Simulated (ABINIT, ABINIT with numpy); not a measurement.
**SiC (Moissanite 3C): electron–phonon self-energy of the band edges in ABINIT**

Wanted: Fan–Migdal and Debye–Waller terms at the band edges of SiC (Moissanite 3C), and their convergence with the wavevector mesh.

Main program and level: ABINIT 10.8.3; DFT PBE, scalar-relativistic, plane waves, PseudoDojo norm-conserving pseudopotentials.

This is a report of a sequence of runs, with most program output left out.

**1. Set-up**

The structure is cubic, space group F-43m (No. 216). Conventional cell: a = 4.358 Å, b = 4.358 Å, c = 4.358 Å, α = 90.00°, β = 90.00°, γ = 90.00°. Nearest to Si lie 4 C at 1.89 Å. Nearest to C lie 4 Si at 1.89 Å. Farther neighbours are not listed.

**2. Ground state**

The ground state, with its potential written out for the Sternheimer part of the self-energy.

gs.abi

```
# ground state
tolvrs 1.0d-16
prtden 1
prtwf 1

# basis, mesh and filling
ecut 41.0
ngkpt 8 8 8
nshiftk 1
shiftk 0.0 0.0 0.0
istwfk *1
occopt 1
nband 4
nstep 100
diemac 9.0
prtebands 0
prtgsr 0

# cell and atoms
acell 3*1.0 Angstrom
rprim 
    -2.179 0.0 2.179
    0.0 2.179 2.179
    -2.179 2.179 0.0
ntypat 2
znucl 14 6
natom 2
typat 1 2
xred 
    0.0 0.0 0.0
    0.25 0.25 0.25
pp_dirpath "./pseudo"
pseudos "Si.upf, C.upf"

prtpot 1
```

Started as:

```bash
$ OMP_NUM_THREADS=1 mpirun -n 5 abinit gs.abi > gs.log
```

Wall time 6.8 s (5 MPI ranks of Intel Xeon at 2.80GHz (Skylake/Cascade Lake), shared host); peak memory 0.08 GiB.

This step gave:

* free energy: -279.4587 eV
* volume per atom: 10.35 Å³
* pressure: 3.236 GPa

At 3.2 GPa the cell is away from the equilibrium volume of this level: left free, it would expand.

**3. Linear response on the coarse mesh**

Phonons and first-order potentials on the 4×4×4 mesh, with the field response for the long-range dipole terms.

dfpt.abi

```
ndtset 9

# common to the responses
getwfk_filepath "gso_WFK"
nqpt 1
kptopt 3
rfphon 1
rfatpol 1 2
rfdir 1 1 1
tolvrs 1.0d-08
prtpot 1
prtwf 0
prepgkk 0

# d/dk
qpt1 0.0 0.0 0.0
kptopt1 2
rfphon1 0
rfelfd1 2
iscf1 -3
tolvrs1 0.0
tolwfr1 1.0d-18
prtwf1 1
prtpot1 0

# zone centre: displacements and field
qpt2 0.0 0.0 0.0
kptopt2 2
rfelfd2 3
getddk2 1

# the other wavevectors
qpt3 0.25 0.0 0.0
qpt4 0.5 0.0 0.0
qpt5 0.25 0.25 0.0
qpt6 0.5 0.25 0.0
qpt7 -0.25 0.25 0.0
qpt8 0.5 0.5 0.0
qpt9 -0.25 0.5 0.25
getwfq_filepath3 "gso_WFK"
getwfq_filepath4 "gso_WFK"
getwfq_filepath5 "gso_WFK"
getwfq_filepath6 "gso_WFK"
getwfq_filepath7 "gso_WFK"
getwfq_filepath8 "gso_WFK"
getwfq_filepath9 "gso_WFK"

# basis, mesh and filling
ecut 41.0
ngkpt 8 8 8
nshiftk 1
shiftk 0.0 0.0 0.0
istwfk *1
occopt 1
nband 4
nstep 100
diemac 9.0
prtebands 0
prtgsr 0

# cell and atoms
acell 3*1.0 Angstrom
rprim 
    -2.179 0.0 2.179
    0.0 2.179 2.179
    -2.179 2.179 0.0
ntypat 2
znucl 14 6
natom 2
typat 1 2
xred 
    0.0 0.0 0.0
    0.25 0.25 0.25
pp_dirpath "./pseudo"
pseudos "Si.upf, C.upf"
```

Started as:

```bash
$ OMP_NUM_THREADS=1 mpirun -n 5 abinit dfpt.abi > dfpt.log
```

Elapsed: 29 min, on 5 MPI ranks; peak memory 0.14 GiB.

ε∞:

```
7.06 0.00 0.00
0.00 7.06 0.00
0.00 0.00 7.06
```

The ε∞ is isotropic, 7.06.

**4. Bands for the sum**

The sum over wavevectors needs wavefunctions at k + q, with a few empty bands.

nscf4_14.abi

```
# bands on the mesh of the sum
iscf -2
getden_filepath "gso_DEN"
tolwfr 1.0d-16
nbdbuf 4
prtwf 1

# basis, mesh and filling
ecut 41.0
ngkpt 4 4 4
nshiftk 1
shiftk 0.0 0.0 0.0
istwfk *1
occopt 1
nband 18
nstep 100
diemac 9.0
prtebands 0
prtgsr 0

# cell and atoms
acell 3*1.0 Angstrom
rprim 
    -2.179 0.0 2.179
    0.0 2.179 2.179
    -2.179 2.179 0.0
ntypat 2
znucl 14 6
natom 2
typat 1 2
xred 
    0.0 0.0 0.0
    0.25 0.25 0.25
pp_dirpath "./pseudo"
pseudos "Si.upf, C.upf"
```

Started as:

```bash
$ OMP_NUM_THREADS=1 mpirun -n 5 abinit nscf4_14.abi > nscf4_14.log
```

Elapsed: 24 s, on 5 MPI ranks; peak memory 0.07 GiB; 43 s of CPU time.

Numbers from this step:

* gap on the mesh of this run: 1.362 eV

**5. The electron–phonon self-energy, k-mesh 4×4×4, fine mesh 4×4×4**

The Fan–Migdal and Debye–Waller terms at the band edges. High empty bands enter by the Sternheimer equation, and the divergence of polar coupling at the zone centre is integrated analytically.

eph_q4.abi

```
# electron-phonon self-energy
optdriver 7
eph_task 4
getddb_filepath "merged_DDB"
getdvdb_filepath "merged_DVDB"
getwfk_filepath "nscf4_14o_WFK"
getpot_filepath "gso_POT"
ddb_ngqpt 4 4 4
eph_ngqpt_fine 4 4 4
eph_stern 1
eph_intmeth 1
zcut 0.01 eV
tmesh 0.0 100.0 9
gw_qprange 0
symsigma 1
eph_frohl_ntheta 12
nfreqsp 241
freqspmax 2.4 eV
prtphdos 0
mixprec 1
boxcutmin 1.1
tolwfr 1.0d-14

# basis, mesh and filling
ecut 41.0
ngkpt 4 4 4
nshiftk 1
shiftk 0.0 0.0 0.0
istwfk *1
occopt 1
nband 14
nstep 100
diemac 9.0
prtebands 0
prtgsr 0

# cell and atoms
acell 3*1.0 Angstrom
rprim 
    -2.179 0.0 2.179
    0.0 2.179 2.179
    -2.179 2.179 0.0
ntypat 2
znucl 14 6
natom 2
typat 1 2
xred 
    0.0 0.0 0.0
    0.25 0.25 0.25
pp_dirpath "./pseudo"
pseudos "Si.upf, C.upf"
```

mrgddb.in

```
merged_DDB
merged
8
dfpto_DS2_DDB
dfpto_DS3_DDB
dfpto_DS4_DDB
dfpto_DS5_DDB
dfpto_DS6_DDB
dfpto_DS7_DDB
dfpto_DS8_DDB
dfpto_DS9_DDB
```

mrgdv.in

```
merged_DVDB
merged
28
dfpto_DS2_POT1
dfpto_DS2_POT4
dfpto_DS3_POT1
dfpto_DS3_POT2
dfpto_DS3_POT4
dfpto_DS3_POT5
dfpto_DS4_POT1
dfpto_DS4_POT2
dfpto_DS4_POT4
dfpto_DS4_POT5
dfpto_DS5_POT1
dfpto_DS5_POT4
dfpto_DS6_POT1
dfpto_DS6_POT2
dfpto_DS6_POT3
dfpto_DS6_POT4
dfpto_DS6_POT5
dfpto_DS6_POT6
dfpto_DS7_POT1
dfpto_DS7_POT3
dfpto_DS7_POT4
dfpto_DS7_POT6
dfpto_DS8_POT1
dfpto_DS8_POT4
dfpto_DS9_POT1
dfpto_DS9_POT2
dfpto_DS9_POT4
dfpto_DS9_POT5
```

Started as:

```bash
$ OMP_NUM_THREADS=1 mpirun -n 5 abinit eph_q4.abi > eph_q4.log
```

The job ended after 25 s (5 MPI ranks; peak memory 0.08 GiB).

Numbers from this step:

* Kohn–Sham gap: 1.362 eV
* zero-point shift, linearised: -205 meV
* zero-point shift on the mass shell: -280 meV
* VBM k: 0, 0, 0
* CBM k: 0.5, 0.5, 0
* valence shift: 141 meV, on the mass shell, 0 K
* conduction shift: -139 meV, on the mass shell, 0 K
* Z of the valence top: 0.796
* Z of the conduction bottom: 0.662
* gap shift at 300 K: -297 meV

Bands 1 to 4 are filled; E_QP and Z are left blank where the level sits near a pole and the linearised equation fails. Self energy, by row:

```csv
T (K),k1,k2,k3,band,E_KS (eV),E_QP (eV),E_QP - E_KS (eV),Re Sigma(E_KS) (eV),Im Sigma(E_KS) (eV),Z,Fan-Migdal (eV),Debye-Waller (eV)
0,0,0,0,2,6.834,6.947,0.113,0.141,-0.001,0.796,-1.271,1.413
0,0,0,0,3,6.834,6.947,0.113,0.141,-0.001,0.796,-1.271,1.413
0,0,0,0,4,6.834,6.947,0.113,0.141,-0.001,0.796,-1.271,1.413
0,0,0,0,5,13.06,12.97,-0.085,-0.131,-0.006,0.646,-0.388,0.257
300,0,0,0,2,6.834,6.955,0.12,0.153,-0.001,0.783,-1.628,1.781
300,0,0,0,3,6.834,6.955,0.12,0.153,-0.001,0.783,-1.628,1.781
300,0,0,0,4,6.834,6.955,0.12,0.153,-0.001,0.783,-1.628,1.781
300,0,0,0,5,13.06,12.96,-0.094,-0.155,-0.008,0.607,-0.48,0.325
600,0,0,0,2,6.834,6.973,0.139,0.191,-0.001,0.727,-2.508,2.699
600,0,0,0,3,6.834,6.973,0.139,0.191,-0.001,0.727,-2.508,2.699
600,0,0,0,4,6.834,6.973,0.139,0.191,-0.001,0.727,-2.508,2.699
600,0,0,0,5,13.06,-,-,-0.223,-0.023,-,-0.717,0.494
0,0.5,0.5,0,3,3.643,3.725,0.081,0.099,-0.002,0.82,-0.767,0.866
0,0.5,0.5,0,4,3.643,3.725,0.081,0.099,-0.002,0.82,-0.767,0.866
0,0.5,0.5,0,5,8.196,8.105,-0.092,-0.139,-0.005,0.662,-0.207,0.069
300,0.5,0.5,0,3,3.643,3.73,0.086,0.11,-0.002,0.786,-0.986,1.095
300,0.5,0.5,0,4,3.643,3.73,0.086,0.11,-0.002,0.786,-0.986,1.095
300,0.5,0.5,0,5,8.196,8.105,-0.092,-0.144,-0.006,0.638,-0.239,0.096
600,0.5,0.5,0,3,3.643,3.736,0.093,0.138,-0.005,0.673,-1.526,1.664
600,0.5,0.5,0,4,3.643,3.736,0.093,0.138,-0.005,0.673,-1.526,1.664
600,0.5,0.5,0,5,8.196,8.108,-0.088,-0.159,-0.008,0.553,-0.315,0.155
```

Non-adiabatic Allen-Heine-Cardona theory, fixed cell. The shift of the fundamental gap, on the mass shell by temperature:

```csv
temperature (K),"shift of the fundamental gap, on the mass shell (meV)"
0,-280
100,-281
200,-286
300,-297
400,-312
500,-331
600,-350
700,-370
800,-392
```

**6. The electron–phonon self-energy, k-mesh 8×8×8, fine mesh 8×8×8**

A denser mesh for the sum, with the potentials interpolated from the coarse one.

eph_q8.abi, as its differences from eph_q4.abi of step 5:

```diff
@@ -5,6 +5,6 @@
 getdvdb_filepath "merged_DVDB"
-getwfk_filepath "nscf4_14o_WFK"
+getwfk_filepath "nscf8_14o_WFK"
 getpot_filepath "gso_POT"
 ddb_ngqpt 4 4 4
-eph_ngqpt_fine 4 4 4
+eph_ngqpt_fine 8 8 8
 eph_stern 1
@@ -25,3 +25,3 @@
 ecut 41.0
-ngkpt 4 4 4
+ngkpt 8 8 8
 nshiftk 1
```

Started as:

```bash
$ OMP_NUM_THREADS=1 mpirun -n 5 abinit eph_q8.abi > eph_q8.log
```

Wall time 31 s (5 MPI ranks); peak memory 0.1 GiB; 61 s of CPU time.

Numbers from this step:

```yaml
zero_point_shift_linearised: -174 meV
zero_point_shift_on_the_mass_shell: -197 meV
valence_shift: 119 meV, on the mass shell, 0 K
conduction_shift: -78 meV, on the mass shell, 0 K
z_of_the_valence_top: 0.864
z_of_the_conduction_bottom: 0.914
gap_shift_at_300_k: -220 meV
```

Bands 1 to 4 are filled; E_QP and Z are left blank where the level sits near a pole and the linearised equation fails. Self energy, by row:

```csv
T (K),k1,k2,k3,band,E_KS (eV),E_QP (eV),E_QP - E_KS (eV),Re Sigma(E_KS) (eV),Im Sigma(E_KS) (eV),Z,Fan-Migdal (eV),Debye-Waller (eV)
0,0,0,0,2,6.834,6.937,0.103,0.119,-0.001,0.864,-1.321,1.44
0,0,0,0,3,6.834,6.937,0.103,0.119,-0.001,0.864,-1.321,1.44
0,0,0,0,4,6.834,6.937,0.103,0.119,-0.001,0.864,-1.321,1.44
0,0,0,0,5,13.06,12.95,-0.109,-0.153,-0.004,0.71,-0.415,0.262
300,0,0,0,2,6.834,6.946,0.112,0.135,-0.002,0.829,-1.748,1.883
300,0,0,0,3,6.834,6.946,0.112,0.135,-0.002,0.829,-1.748,1.883
300,0,0,0,4,6.834,6.946,0.112,0.135,-0.002,0.829,-1.748,1.883
300,0,0,0,5,13.06,12.93,-0.125,-0.186,-0.007,0.672,-0.53,0.344
600,0,0,0,2,6.834,6.965,0.13,0.186,-0.004,0.701,-2.713,2.899
600,0,0,0,3,6.834,6.965,0.13,0.186,-0.004,0.701,-2.713,2.899
600,0,0,0,4,6.834,6.965,0.13,0.186,-0.004,0.701,-2.713,2.899
600,0,0,0,5,13.06,12.88,-0.181,-0.271,-0.021,0.668,-0.801,0.531
0,0.5,0.5,0,3,3.643,-,-,0.029,-0.039,-,-0.854,0.883
0,0.5,0.5,0,4,3.643,-,-,0.029,-0.039,-,-0.854,0.883
0,0.5,0.5,0,5,8.196,8.125,-0.071,-0.078,-0.001,0.914,-0.149,0.071
300,0.5,0.5,0,3,3.643,-,-,0.031,-0.044,-,-1.128,1.159
300,0.5,0.5,0,4,3.643,-,-,0.031,-0.044,-,-1.128,1.159
300,0.5,0.5,0,5,8.196,8.12,-0.077,-0.085,-0.001,0.903,-0.187,0.102
600,0.5,0.5,0,3,3.643,-,-,0.04,-0.059,-,-1.748,1.787
600,0.5,0.5,0,4,3.643,-,-,0.04,-0.059,-,-1.748,1.787
600,0.5,0.5,0,5,8.196,8.105,-0.092,-0.106,-0.002,0.865,-0.274,0.168
```

Non-adiabatic Allen-Heine-Cardona theory, fixed cell. Table of shift of the fundamental gap, on the mass shell by temperature:

```csv
temperature (K),"shift of the fundamental gap, on the mass shell (meV)"
0,-197
100,-198
200,-205
300,-220
400,-240
500,-265
600,-292
700,-321
800,-350
```

On the mass shell the zero-point shift moves by +83 meV from the mesh before.

**7. Self-energy on 8×8×8, no Fröhlich term, k-mesh 8×8×8, fine mesh 8×8×8**

eph_q8-nofrohl.abi, as its differences from eph_q8.abi of step 6:

```diff
@@ -15,3 +15,3 @@
 symsigma 1
-eph_frohl_ntheta 12
+eph_frohl_ntheta 0
 nfreqsp 241
```

Started as:

```bash
$ OMP_NUM_THREADS=1 mpirun -n 5 abinit eph_q8-nofrohl.abi > eph_q8-nofrohl.log
```

Run time: 29 s. Hardware: 5 MPI ranks; peak memory 0.1 GiB; 46 s of CPU time.

Numbers from this step:

```
zero-point shift, linearised       : -111 meV
zero-point shift on the mass shell : -125 meV
valence shift                      : 84 meV, on the mass shell, 0 K
conduction shift                   : -41 meV, on the mass shell, 0 K
gap shift at 300 K                 : -148 meV
```

Bands 1 to 4 are filled; E_QP and Z are left blank where the level sits near a pole and the linearised equation fails. Self energy, by row:

```csv
T (K),k1,k2,k3,band,E_KS (eV),E_QP (eV),E_QP - E_KS (eV),Re Sigma(E_KS) (eV),Im Sigma(E_KS) (eV),Z,Fan-Migdal (eV),Debye-Waller (eV)
0,0,0,0,2,6.834,6.907,0.073,0.084,-0.002,0.864,-1.356,1.44
0,0,0,0,3,6.834,6.907,0.073,0.084,-0.002,0.864,-1.356,1.44
0,0,0,0,4,6.834,6.907,0.073,0.084,-0.002,0.864,-1.356,1.44
0,0,0,0,5,13.06,12.98,-0.082,-0.116,-0.004,0.71,-0.378,0.262
300,0,0,0,2,6.834,6.918,0.083,0.1,-0.002,0.829,-1.783,1.883
300,0,0,0,3,6.834,6.918,0.083,0.1,-0.002,0.829,-1.783,1.883
300,0,0,0,4,6.834,6.918,0.083,0.1,-0.002,0.829,-1.783,1.883
300,0,0,0,5,13.06,12.96,-0.1,-0.149,-0.007,0.672,-0.493,0.344
600,0,0,0,2,6.834,6.94,0.106,0.151,-0.004,0.701,-2.748,2.899
600,0,0,0,3,6.834,6.94,0.106,0.151,-0.004,0.701,-2.748,2.899
600,0,0,0,4,6.834,6.94,0.106,0.151,-0.004,0.701,-2.748,2.899
600,0,0,0,5,13.06,12.9,-0.156,-0.234,-0.021,0.668,-0.764,0.531
0,0.5,0.5,0,3,3.643,-,-,-0.008,-0.039,-,-0.891,0.883
0,0.5,0.5,0,4,3.643,-,-,-0.008,-0.039,-,-0.891,0.883
0,0.5,0.5,0,5,8.196,8.159,-0.038,-0.041,-0.001,0.914,-0.112,0.071
300,0.5,0.5,0,3,3.643,-,-,-0.006,-0.044,-,-1.165,1.159
300,0.5,0.5,0,4,3.643,-,-,-0.006,-0.044,-,-1.165,1.159
300,0.5,0.5,0,5,8.196,8.153,-0.044,-0.048,-0.001,0.903,-0.15,0.102
600,0.5,0.5,0,3,3.643,-,-,0.003,-0.059,-,-1.784,1.787
600,0.5,0.5,0,4,3.643,-,-,0.003,-0.059,-,-1.784,1.787
600,0.5,0.5,0,5,8.196,8.137,-0.06,-0.069,-0.002,0.865,-0.237,0.168
```

Non-adiabatic Allen-Heine-Cardona theory, fixed cell. The shift of the fundamental gap, on the mass shell by temperature:

```csv
temperature (K),"shift of the fundamental gap, on the mass shell (meV)"
0,-125
100,-127
200,-134
300,-148
400,-169
500,-193
600,-220
700,-249
800,-280
```

This run: without the analytic Froehlich term at the zone centre.

Side by side:

```csv
quantity,this run,reference run on the same mesh,difference
zero-point shift on the mass shell (meV),-125,-197,72
"valence shift (meV, on the mass shell, 0 K)",84,119,-35
"conduction shift (meV, on the mass shell, 0 K)",-41,-78,37
gap shift at 300 K (meV),-148,-220,72
```

One result that differs is the conduction shift, -41 meV, on the mass shell, 0 K against -78 meV, on the mass shell, 0 K.

**8. Convergence with the mesh**

This step: DFT PBE, scalar-relativistic, plane waves, PseudoDojo norm-conserving pseudopotentials (ABINIT with numpy post-processing).

Hardware: a CPU of Intel Xeon at 2.80GHz (Skylake/Cascade Lake), shared host.

Fundamental gap on each mesh; potentials interpolated from the coarse mesh. Series, by row:

```csv
mesh of the sum,Kohn-Sham gap (eV),"zero-point shift, linearised quasiparticle equation (meV)",zero-point shift on the mass shell (meV),the same without the Froehlich term at the zone centre (meV),shift at 300 K on the mass shell (meV),CPU time with the phonons (s)
4x4x4,1.362,-205,-280,-150,-297,8002
8x8x8,1.362,-174,-197,-125,-220,8042
```

**9. Self-energy on 4×4×4, no Sternheimer term, sternheimer 0**

In this try the input is made faulty on purpose, to show what that does.

This step: DFT PBE, scalar-relativistic, plane waves, PseudoDojo norm-conserving pseudopotentials (ABINIT 10.8.3).

eph_q4-nostern.abi, as its differences from eph_q8-nofrohl.abi of step 7:

```diff
@@ -5,7 +5,7 @@
 getdvdb_filepath "merged_DVDB"
-getwfk_filepath "nscf8_14o_WFK"
+getwfk_filepath "nscf4_14o_WFK"
 getpot_filepath "gso_POT"
 ddb_ngqpt 4 4 4
-eph_ngqpt_fine 8 8 8
-eph_stern 1
+eph_ngqpt_fine 4 4 4
+eph_stern 0
 eph_intmeth 1
@@ -15,3 +15,3 @@
 symsigma 1
-eph_frohl_ntheta 0
+eph_frohl_ntheta 12
 nfreqsp 241
@@ -25,3 +25,3 @@
 ecut 41.0
-ngkpt 8 8 8
+ngkpt 4 4 4
 nshiftk 1
```

Started as:

```bash
$ OMP_NUM_THREADS=1 mpirun -n 5 abinit eph_q4-nostern.abi > eph_q4-nostern.log
```

The job ended after 13 s (5 MPI ranks; peak memory 0.08 GiB).

Numbers from this step:

```
zero-point shift, linearised       : -224 meV
zero-point shift on the mass shell : -306 meV
valence shift                      : 160 meV, on the mass shell, 0 K
conduction shift                   : -146 meV, on the mass shell, 0 K
Z of the valence top               : 0.796
Z of the conduction bottom         : 0.662
gap shift at 300 K                 : -327 meV
```

Bands 1 to 4 are filled; E_QP and Z are left blank where the level sits near a pole and the linearised equation fails. Self energy, by row:

```csv
T (K),k1,k2,k3,band,E_KS (eV),E_QP (eV),E_QP - E_KS (eV),Re Sigma(E_KS) (eV),Im Sigma(E_KS) (eV),Z,Fan-Migdal (eV),Debye-Waller (eV)
0,0,0,0,2,6.834,6.961,0.127,0.16,-0.001,0.796,0.052,0.108
0,0,0,0,3,6.834,6.961,0.127,0.16,-0.001,0.796,0.052,0.108
0,0,0,0,4,6.834,6.961,0.127,0.16,-0.001,0.796,0.052,0.108
0,0,0,0,5,13.06,12.97,-0.088,-0.136,-0.006,0.646,-0.086,-0.05
300,0,0,0,2,6.834,6.969,0.134,0.172,-0.001,0.783,0.035,0.136
300,0,0,0,3,6.834,6.969,0.134,0.172,-0.001,0.783,0.035,0.136
300,0,0,0,4,6.834,6.969,0.134,0.172,-0.001,0.783,0.035,0.136
300,0,0,0,5,13.06,12.96,-0.097,-0.159,-0.008,0.607,-0.091,-0.068
600,0,0,0,2,6.834,6.989,0.155,0.213,-0.001,0.727,0.006,0.207
600,0,0,0,3,6.834,6.989,0.155,0.213,-0.001,0.727,0.006,0.207
600,0,0,0,4,6.834,6.989,0.155,0.213,-0.001,0.727,0.006,0.207
600,0,0,0,5,13.06,-,-,-0.228,-0.023,-,-0.118,-0.11
0,0.5,0.5,0,3,3.643,3.747,0.103,0.126,-0.002,0.82,0.046,0.08
0,0.5,0.5,0,4,3.643,3.747,0.103,0.126,-0.002,0.82,0.046,0.08
0,0.5,0.5,0,5,8.196,8.099,-0.097,-0.146,-0.005,0.662,-0.118,-0.028
300,0.5,0.5,0,3,3.643,3.754,0.111,0.141,-0.002,0.786,0.037,0.104
300,0.5,0.5,0,4,3.643,3.754,0.111,0.141,-0.002,0.786,0.037,0.104
300,0.5,0.5,0,5,8.196,8.098,-0.099,-0.155,-0.006,0.638,-0.117,-0.038
600,0.5,0.5,0,3,3.643,3.766,0.123,0.182,-0.005,0.673,0.022,0.16
600,0.5,0.5,0,4,3.643,3.766,0.123,0.182,-0.005,0.673,0.022,0.16
600,0.5,0.5,0,5,8.196,8.098,-0.098,-0.178,-0.008,0.553,-0.117,-0.061
```

(Part 1 of 2 ends here.)

[Launcher and loader lines and one remark on files are left out of these logs.]

[Logs are printed without paths, hosts, clocks, repeated set-up lines and the standing remarks that a program may print on its own settings, such as how far it seeks lower states.]

[Hosts, paths, dates, database ids (printed as entryN), source tags and the programs' standing remarks are cut or masked in the printed files.]
